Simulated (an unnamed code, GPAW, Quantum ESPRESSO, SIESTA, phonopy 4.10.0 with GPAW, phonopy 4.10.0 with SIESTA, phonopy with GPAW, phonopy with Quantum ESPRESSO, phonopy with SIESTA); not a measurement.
# SiC (Moissanite): frozen phonons in the unit cell, part 2 of 2

Wanted: relaxed cell and Γ modes of SiC (Moissanite), from more than one program.

Quantum ESPRESSO 7.5; DFT LDA, plane waves, GBRV ultrasoft pseudopotentials (first level; the others are named where they enter).

So far, highest optical zone-centre mode (no LO-TO term) (cm⁻¹): step 5 (from forces to phonons, Quantum ESPRESSO LDA (own cell)) 842.

**8. From forces to phonons, GPAW LDA (own cell)**

Level of this step: DFT LDA, scalar-relativistic, plane waves, GPAW PAW setups (phonopy 4.10.0 with GPAW).

File phonons.py:

```python
import numpy as np
import phonopy

ph = phonopy.load('phonopy_disp.yaml', produce_fc=False, is_nac=False)
f = np.load('forces.npy')
ph.forces = f - f.mean(axis=1, keepdims=True)
ph.produce_force_constants()
ph.symmetrize_force_constants()
ph.run_qpoints([[0, 0, 0]])
print('THz', np.round(ph.qpoints.frequencies[0], 3))
ph.set_irreps([0, 0, 0], degeneracy_tolerance=0.05)
ph.show_irreps()
```

Launch:

```bash
$ python phonons.py
```

The program printed:

```text
THz [-0.     0.     0.     7.696  7.696 17.997 23.043 23.043 23.166 24.035
 24.035 25.209]

-------------------------------
  Irreducible representations
-------------------------------
q-point: [0. 0. 0.]
Point group: 6mm
Point group at q-point: 6mm

Original rotation matrices:

     1         2         3         4         5         6
 --------  --------  --------  --------  --------  --------
  1  0  0   1 -1  0   0 -1  0  -1  0  0  -1  1  0   0  1  0
  0  1  0   1  0  0   1 -1  0   0 -1  0  -1  0  0  -1  1  0
  0  0  1   0  0  1   0  0  1   0  0  1   0  0  1   0  0  1

     7         8         9        10        11        12
 --------  --------  --------  --------  --------  --------
  0  1  0   1  0  0   1 -1  0   0 -1  0  -1  0  0  -1  1  0
  1  0  0   1 -1  0   0 -1  0  -1  0  0  -1  1  0   0  1  0
  0  0  1   0  0  1   0  0  1   0  0  1   0  0  1   0  0  1

Transformation matrix:

 1.000  0.000  0.000
 0.000  1.000  0.000
 0.000  0.000  1.000

Rotation matrices after transformation matrix:

     E        C6        C3        C2        C3        C6
 --------  --------  --------  --------  --------  --------
  1  0  0   1 -1  0   0 -1  0  -1  0  0  -1  1  0   0  1  0
  0  1  0   1  0  0   1 -1  0   0 -1  0  -1  0  0  -1  1  0
  0  0  1   0  0  1   0  0  1   0  0  1   0  0  1   0  0  1

    sgd       sgv       sgd       sgv       sgd       sgv
 --------  --------  --------  --------  --------  --------
  0  1  0   1  0  0   1 -1  0   0 -1  0  -1  0  0  -1  1  0
  1  0  0   1 -1  0   0 -1  0  -1  0  0  -1  1  0   0  1  0
  0  0  1   0  0  1   0  0  1   0  0  1   0  0  1   0  0  1

Character table:

  1 (  -0.000): Not found. Try adjusting tolerance value in IRREPS.
    ( 3,   0.0) ( 2,   0.0) ( 0,   0.0) ( 1, 180.0) ( 0,   0.0) ( 2,   0.0)
    ( 1,   0.0) ( 1,   0.0) ( 1,   0.0) ( 1,   0.0) ( 1,   0.0) ( 1,   0.0)

  4 (   7.696): E2
    ( 2,   0.0) ( 1, 180.0) ( 1, 180.0) ( 2,   0.0) ( 1, 180.0) ( 1, 180.0)
    ( 0,   0.0) ( 0,   0.0) ( 0,   0.0) ( 0,   0.0) ( 0,   0.0) ( 0,   0.0)

  6 (  17.997): B1
    ( 1,   0.0) ( 1, 180.0) ( 1,   0.0) ( 1, 180.0) ( 1,   0.0) ( 1, 180.0)
    ( 1, 180.0) ( 1,   0.0) ( 1, 180.0) ( 1,   0.0) ( 1, 180.0) ( 1,   0.0)

  7 (  23.043): E2
    ( 2,   0.0) ( 1, 180.0) ( 1, 180.0) ( 2,   0.0) ( 1, 180.0) ( 1, 180.0)
    ( 0,   0.0) ( 0,   0.0) ( 0,   0.0) ( 0,   0.0) ( 0,   0.0) ( 0,   0.0)

  9 (  23.166): A1
    ( 1,   0.0) ( 1,   0.0) ( 1,   0.0) ( 1,   0.0) ( 1,   0.0) ( 1,   0.0)
    ( 1,   0.0) ( 1,   0.0) ( 1,   0.0) ( 1,   0.0) ( 1,   0.0) ( 1,   0.0)

 10 (  24.035): E1
    ( 2,   0.0) ( 1,   0.0) ( 1, 180.0) ( 2, 180.0) ( 1, 180.0) ( 1,   0.0)
    ( 0,   0.0) ( 0,   0.0) ( 0,   0.0) ( 0,   0.0) ( 0,   0.0) ( 0,   0.0)

 12 (  25.209): B1
    ( 1,   0.0) ( 1, 180.0) ( 1,   0.0) ( 1, 180.0) ( 1,   0.0) ( 1, 180.0)
    ( 1, 180.0) ( 1,   0.0) ( 1, 180.0) ( 1,   0.0) ( 1, 180.0) ( 1,   0.0)
```

Numbers from this step:

```
highest optical zone-centre mode (no LO-TO term) : 840.9 cm⁻¹
lowest optical zone-centre mode                  : 256.7 cm⁻¹
```

No LO-TO term; unit eigenvectors of the mass-weighted matrix. The modes at Γ (shares of kinetic energy by element, %):

```csv
mode,frequency (cm⁻¹),Si %,C %
1,0.0,70,30
2,0.0,70,30
3,0.0,70,30
4,256.7,74,26
5,256.7,74,26
6,600.3,100,0
7,768.6,26,74
8,768.6,26,74
9,772.8,30,70
10,801.7,30,70
11,801.7,30,70
12,840.9,0,100
```

The highest optical mode goes from 841.6 cm⁻¹ in the first level to 840.9 cm⁻¹, in a cell 0.6 % larger.

**9. The two compared: Quantum ESPRESSO LDA GBRV ultrasoft 45 (own cell) and GPAW LDA 650 (own cell)**

Modes are matched by rank at each shared wavevector, so modes of unlike symmetry can be paired where their order differs.

Worked out from the results:

```yaml
root_mean_square_difference: 0.69 cm⁻¹
largest_difference: 1.06 cm⁻¹
```

Mode numbers are those of the first run; the acoustic modes at Γ are left out. Frequencies side by side, by row:

```csv
q (reciprocal lattice),mode,Quantum ESPRESSO LDA GBRV ultrasoft 45 (own cell) (cm⁻¹),GPAW LDA 650 (own cell) (cm⁻¹)
0 0 0,4,257.8,256.7
0 0 0,5,257.8,256.7
0 0 0,6,599.4,600.3
0 0 0,7,768.2,768.6
0 0 0,8,768.2,768.6
0 0 0,9,772.2,772.8
0 0 0,10,801.6,801.7
0 0 0,11,801.6,801.7
0 0 0,12,841.6,840.9
```

The largest difference on the solved modes is 1.06 cm⁻¹, 0.13 % of the first level's highest frequency.

**10. Relaxing the cell, SIESTA LDA DZP**

A level has its own equilibrium cell, which is sought here; levels that aren't relaxed below take the first one's cell. Strictly confined atomic orbitals (DZP) keep the basis small; forces then carry an error of the basis and a ripple from the real-space grid.

This step: DFT LDA, numerical atomic orbitals (DZP), PseudoDojo norm-conserving pseudopotentials converted to PSML (SIESTA 5.4.2).

File relax.py:

```python
import os
import numpy as np
from ase.io import read, write
from ase.units import Rydberg
from ase.calculators.siesta import Siesta
from ase.calculators.siesta.parameters import Species
from ase.constraints import FixSymmetry
from ase.optimize import BFGS
from ase.filters import FrechetCellFilter

def calculator(label):
    return Siesta(label='siesta', directory=label, command='mpirun -n 4 siesta < PREFIX.fdf > PREFIX.out', xc='PW92', basis_set='DZP',
                  energy_shift=0.005 * Rydberg, mesh_cutoff=800 * Rydberg, spin='non-polarized', pseudo_path=os.path.abspath('pseudo'), symlink_pseudos=True,
                  species=[Species(symbol=e, basis_set='DZP', pseudopotential=e + '.psml') for e in ['Si', 'C']],
                  fdf_arguments={'kgrid.MonkhorstPack': ['9 0 0 0.0', '0 9 0 0.0', '0 0 6 0.0'], 'SCF.DM.Tolerance': 1e-6, 'MaxSCFIterations': 200, 'SCF.MustConverge': True,
                                 'ElectronicTemperature': '0.01 eV', 'SCF.Mixer.Weight': 0.2, 'SCF.Mixer.History': 8, 'Diag.ParallelOverK': True,
                                 'Grid.CellSampling': ['0.5 0.5 0.0', '0.5 0.0 0.5', '0.0 0.5 0.5']})

atoms = read('POSCAR')
atoms.set_constraint(FixSymmetry(atoms, symprec=1e-3))
atoms.calc = calculator('relax')
opt = BFGS(FrechetCellFilter(atoms), trajectory='relax.traj')
if not opt.run(fmax=0.002, steps=80):
    raise RuntimeError('relaxation not converged')
print('cell', atoms.cell.cellpar().round(4), 'volume per atom', round(atoms.get_volume() / len(atoms), 4))
```

File POSCAR:

```
Si C 
 1.0000000000000000
     3.0561581773770361    0.0000000000000000    0.0000000000000000
    -1.5280790886885181    2.6467106195920618    0.0000000000000000
     0.0000000000000000    0.0000000000000000    5.0153930999999998
 Si  C  
   2   2
Direct
  0.3333333333333333  0.6666666666666666  0.0046034000000001
  0.6666666666666666  0.3333333333333333  0.5046034000000000
  0.3333333333333333  0.6666666666666666  0.3803966000000000
  0.6666666666666666  0.3333333333333333  0.8803966000000000
```

Launch:

```bash
$ python relax.py
```

The program printed:

```text
[clock times left out]
Step          Energy          fmax
BFGS:    0     -560.781960        0.146411
BFGS:    1     -560.782761        0.121650
BFGS:    2     -560.784650        0.018398
BFGS:    3     -560.784666        0.008417
BFGS:    4     -560.784669        0.000215
cell [  3.0661   3.0661   5.031   90.      90.     120.    ] volume per atom 10.2403
```

Hardware: 4 MPI ranks of Intel Xeon at 2.50GHz (Skylake/Cascade Lake), shared host.

Step by step:

```csv
step,energy less that of the first step (eV),largest force (eV/Å),volume (Å³)
1,0.0000,0.0158,40.57
2,-0.0008,0.0060,40.63
3,-0.0027,0.0183,40.95
4,-0.0027,0.0084,40.96
5,-0.0027,0.0002,40.96
```

```csv
"conventional cell, symmetrised",before,after,change
a (Å),3.056,3.066,+0.3 %
b (Å),3.056,3.066,+0.3 %
c (Å),5.015,5.031,+0.3 %
volume (Å³/atom),10.14,10.24,+1.0 %
```

The relaxed structure:

```
CELL_PARAMETERS angstrom
3.06615 0.00000 0.00000
-1.53307 2.65536 0.00000
0.00000 0.00000 5.03104
ATOMIC_POSITIONS crystal
Si 0.33333 0.66667 0.00467
Si 0.66667 0.33333 0.50467
C 0.33333 0.66667 0.38034
C 0.66667 0.33333 0.88034
```

Worked out from the results:

* volume per atom: 10.24 Å³

Its volume is 1.0 % above that of the first level.

**11. Forces on displaced atoms, SIESTA LDA DZP (own cell)**

File forces.py:

```python
import os
import numpy as np
from ase.io import read, write
from ase.units import Rydberg
from ase.calculators.siesta import Siesta
from ase.calculators.siesta.parameters import Species
from glob import glob

def calculator(label):
    return Siesta(label='siesta', directory=label, command='mpirun -n 4 siesta < PREFIX.fdf > PREFIX.out', xc='PW92', basis_set='DZP',
                  energy_shift=0.005 * Rydberg, mesh_cutoff=800 * Rydberg, spin='non-polarized', pseudo_path=os.path.abspath('pseudo'), symlink_pseudos=True,
                  species=[Species(symbol=e, basis_set='DZP', pseudopotential=e + '.psml') for e in ['Si', 'C']],
                  fdf_arguments={'kgrid.MonkhorstPack': ['9 0 0 0.0', '0 9 0 0.0', '0 0 6 0.0'], 'SCF.DM.Tolerance': 1e-6, 'MaxSCFIterations': 200, 'SCF.MustConverge': True,
                                 'ElectronicTemperature': '0.01 eV', 'SCF.Mixer.Weight': 0.2, 'SCF.Mixer.History': 8, 'Diag.ParallelOverK': True,
                                 'Grid.CellSampling': ['0.5 0.5 0.0', '0.5 0.0 0.5', '0.0 0.5 0.5']})

forces = []
for name in sorted(glob('POSCAR-*')):
    atoms = read(name, format='vasp')
    atoms.calc = calculator(name.replace('POSCAR', 'disp'))
    forces.append(atoms.get_forces())
    print(name, 'energy', round(atoms.get_potential_energy(), 6), 'eV  largest force', round(float(abs(forces[-1]).max()), 5), 'eV/A', flush=True)
np.save('forces.npy', np.array(forces))
```

File POSCAR:

```
Si C 
 1.0000000000000000
     3.0661481309659568    0.0000000000000000    0.0000000000000000
    -1.5330740904829780    2.6553621587489373    0.0000000000000000
     0.0000000000000000    0.0000000000000000    5.0310413000000000
 Si  C  
   2   2
Direct
  0.3333333333333334  0.6666666666666666  0.0046664999999999
  0.6666666666666667  0.3333333333333333  0.5046665000000000
  0.3333333333333334  0.6666666666666666  0.3803353999999999
  0.6666666666666667  0.3333333333333333  0.8803354000000000
```

File displace.py:

```python
import phonopy
from phonopy.interface.calculator import read_crystal_structure, write_supercells_with_displacements

cell, info = read_crystal_structure('POSCAR', interface_mode='vasp')
ph = phonopy.Phonopy(cell, supercell_matrix=[1, 1, 1], primitive_matrix='P')
ph.generate_displacements(distance=0.02)
write_supercells_with_displacements('vasp', ph.supercell, ph.supercells_with_displacements)
ph.save('phonopy_disp.yaml')
print(len(ph.supercells_with_displacements), 'displaced supercells of', len(ph.supercell), 'atoms')
```

Launch:

```bash
$ python displace.py
$ python forces.py
```

The program printed:

```text
POSCAR-001 energy -560.779328 eV  largest force 0.49656 eV/A
POSCAR-002 energy -560.779411 eV  largest force 0.47453 eV/A
POSCAR-003 energy -560.779829 eV  largest force 0.42964 eV/A
POSCAR-004 energy -560.779772 eV  largest force 0.44838 eV/A
```

Worked out from the results:

| Quantity | Value |
| --- | --- |
| net force left over, by displaced cell | 5.00e-5, 2.00e-5, 1.10e-4, 1.20e-4 eV/Å |

The largest force components lie between 0.43 and 0.50 eV/Å.

**12. Force constants by phonopy, SIESTA LDA DZP (own cell)**

phonons.py is that of step 8.

Launch:

```bash
$ python phonons.py
```

The program printed:

```text
THz [-0.     0.     0.     7.8    7.8   18.061 23.498 23.498 23.724 24.517
 24.517 25.532]

-------------------------------
  Irreducible representations
-------------------------------
q-point: [0. 0. 0.]
Point group: 6mm
Point group at q-point: 6mm

Original rotation matrices:

     1         2         3         4         5         6
 --------  --------  --------  --------  --------  --------
  1  0  0   1 -1  0   0 -1  0  -1  0  0  -1  1  0   0  1  0
  0  1  0   1  0  0   1 -1  0   0 -1  0  -1  0  0  -1  1  0
  0  0  1   0  0  1   0  0  1   0  0  1   0  0  1   0  0  1

     7         8         9        10        11        12
 --------  --------  --------  --------  --------  --------
[...]
Transformation matrix:

 1.000  0.000  0.000
 0.000  1.000  0.000
 0.000  0.000  1.000

Rotation matrices after transformation matrix:

     E        C6        C3        C2        C3        C6
 --------  --------  --------  --------  --------  --------
[...]
sgd       sgv       sgd       sgv       sgd       sgv
 --------  --------  --------  --------  --------  --------
[...]
1  0  0   1 -1  0   0 -1  0  -1  0  0  -1  1  0   0  1  0
  0  0  1   0  0  1   0  0  1   0  0  1   0  0  1   0  0  1

Character table:

  1 (  -0.000): Not found. Try adjusting tolerance value in IRREPS.
    ( 3,   0.0) ( 2,   0.0) ( 0,   0.0) ( 1, 180.0) ( 0,   0.0) ( 2,   0.0)
    ( 1,   0.0) ( 1,   0.0) ( 1,   0.0) ( 1,   0.0) ( 1,   0.0) ( 1,   0.0)

  4 (   7.800): E2
    ( 2,   0.0) ( 1, 180.0) ( 1, 180.0) ( 2,   0.0) ( 1, 180.0) ( 1, 180.0)
[...]
6 (  18.061): B1
[...]
7 (  23.498): E2
[...]
9 (  23.724): A1
[...]
10 (  24.517): E1
[...]
12 (  25.532): B1
    ( 1,   0.0) ( 1, 180.0) ( 1,   0.0) ( 1, 180.0) ( 1,   0.0) ( 1, 180.0)
    ( 1, 180.0) ( 1,   0.0) ( 1, 180.0) ( 1,   0.0) ( 1, 180.0) ( 1,   0.0)
```

Worked out from the results:

* highest optical zone-centre mode (no LO-TO term): 851.7 cm⁻¹
* lowest optical zone-centre mode: 260.2 cm⁻¹

No LO-TO term; unit eigenvectors of the mass-weighted matrix. The modes at Γ (shares of kinetic energy by element, %):

```csv
mode,frequency (cm⁻¹),Si %,C %
1,0.0,70,30
2,0.0,70,30
3,0.0,70,30
4,260.2,73,27
5,260.2,73,27
6,602.5,100,0
7,783.8,27,73
8,783.8,27,73
9,791.4,30,70
10,817.8,30,70
11,817.8,30,70
12,851.7,0,100
```

The highest optical mode goes from 842 cm⁻¹ in the first level to 852 cm⁻¹, in a cell 1.0 % larger.

**13. Side by side: Quantum ESPRESSO LDA GBRV ultrasoft 45 (own cell) and SIESTA LDA DZP (own cell)**

Modes are paired by rank here, not by symmetry.

Numbers from this step:

| Property | Result |
| --- | --- |
| root-mean-square difference | 12.92 cm⁻¹ |
| largest difference | 19.18 cm⁻¹ |

Mode numbers are those of the first run; the acoustic modes at Γ are left out. Frequencies side by side, by row:

```csv
q (reciprocal lattice),mode,Quantum ESPRESSO LDA GBRV ultrasoft 45 (own cell) (cm⁻¹),SIESTA LDA DZP (own cell) (cm⁻¹)
0 0 0,4,257.8,260.2
0 0 0,5,257.8,260.2
0 0 0,6,599.4,602.5
0 0 0,7,768.2,783.8
0 0 0,8,768.2,783.8
0 0 0,9,772.2,791.4
0 0 0,10,801.6,817.8
0 0 0,11,801.6,817.8
0 0 0,12,841.6,851.7
```

The largest difference on the solved modes is 19.2 cm⁻¹, 2.3 % of the first level's highest frequency, between 772 and 791 cm⁻¹ as paired by rank.

**14. All levels side by side**

Results are set side by side.

Optical modes at the zone centre, no LO-TO term. Levels:

```csv
level,volume (Å³/atom),highest (cm⁻¹),median (cm⁻¹),lowest optical (cm⁻¹),imaginary modes
Quantum ESPRESSO LDA GBRV ultrasoft 45 (own cell),10.14,841.6,768.2,257.8,0
GPAW LDA 650 (own cell),10.2,840.9,768.6,256.7,0
SIESTA LDA DZP (own cell),10.24,851.7,783.8,260.2,0
```

The highest mode spans 840.9 to 851.7 cm⁻¹ over the rows.

**15. Summary of results**

```
space group after relaxation                                                       : P6_3mc
highest and lowest optical mode, Quantum ESPRESSO LDA GBRV ultrasoft 45 (own cell) : 842 and 258 cm⁻¹
highest and lowest optical mode, GPAW LDA 650 (own cell)                           : 841 and 257 cm⁻¹
highest and lowest optical mode, SIESTA LDA DZP (own cell)                         : 852 and 260 cm⁻¹
highest optical zone-centre mode (no LO-TO term) (first level)                     : 841.6 cm⁻¹
```

**Reading.** With Quantum ESPRESSO LDA the optical modes of SiC (Moissanite) at the zone centre run from 258 to 842 cm⁻¹, so it is stable at Γ. Without the LO-TO term the highest polar mode is the transverse one. Each in its own relaxed cell, GPAW LDA 650 misses Quantum ESPRESSO LDA GBRV ultrasoft 45 by 0.082 %, and SIESTA LDA DZP, the farthest, misses it by 1.5 % of its highest frequency (root mean square). GPAW LDA 650 (own cell) and SIESTA LDA DZP (own cell) stand 1.5 % apart by the same measure. Where modes are paired by rank, a crossing of modes can hide larger changes than these shares show. No row of the table has an imaginary mode at the zone centre; other wavevectors were not solved. No LO-TO term was added to the displaced-cell results, so polar modes near Γ lack their splitting. These are harmonic frequencies at zero temperature: anharmonic shifts and linewidths and thermal expansion are left out. The unnamed code's run uses PAW files made for PBE under another functional.

[Host names and launcher messages were left out of these logs when they were recorded.]

[Logs are printed without paths, hosts, clocks, repeated set-up lines and the standing remarks that a program may print on its own settings, such as how far it seeks lower states.]

[Hosts, paths, dates, database ids (printed as entryN), source tags and the programs' standing remarks are cut or masked in the printed files.]
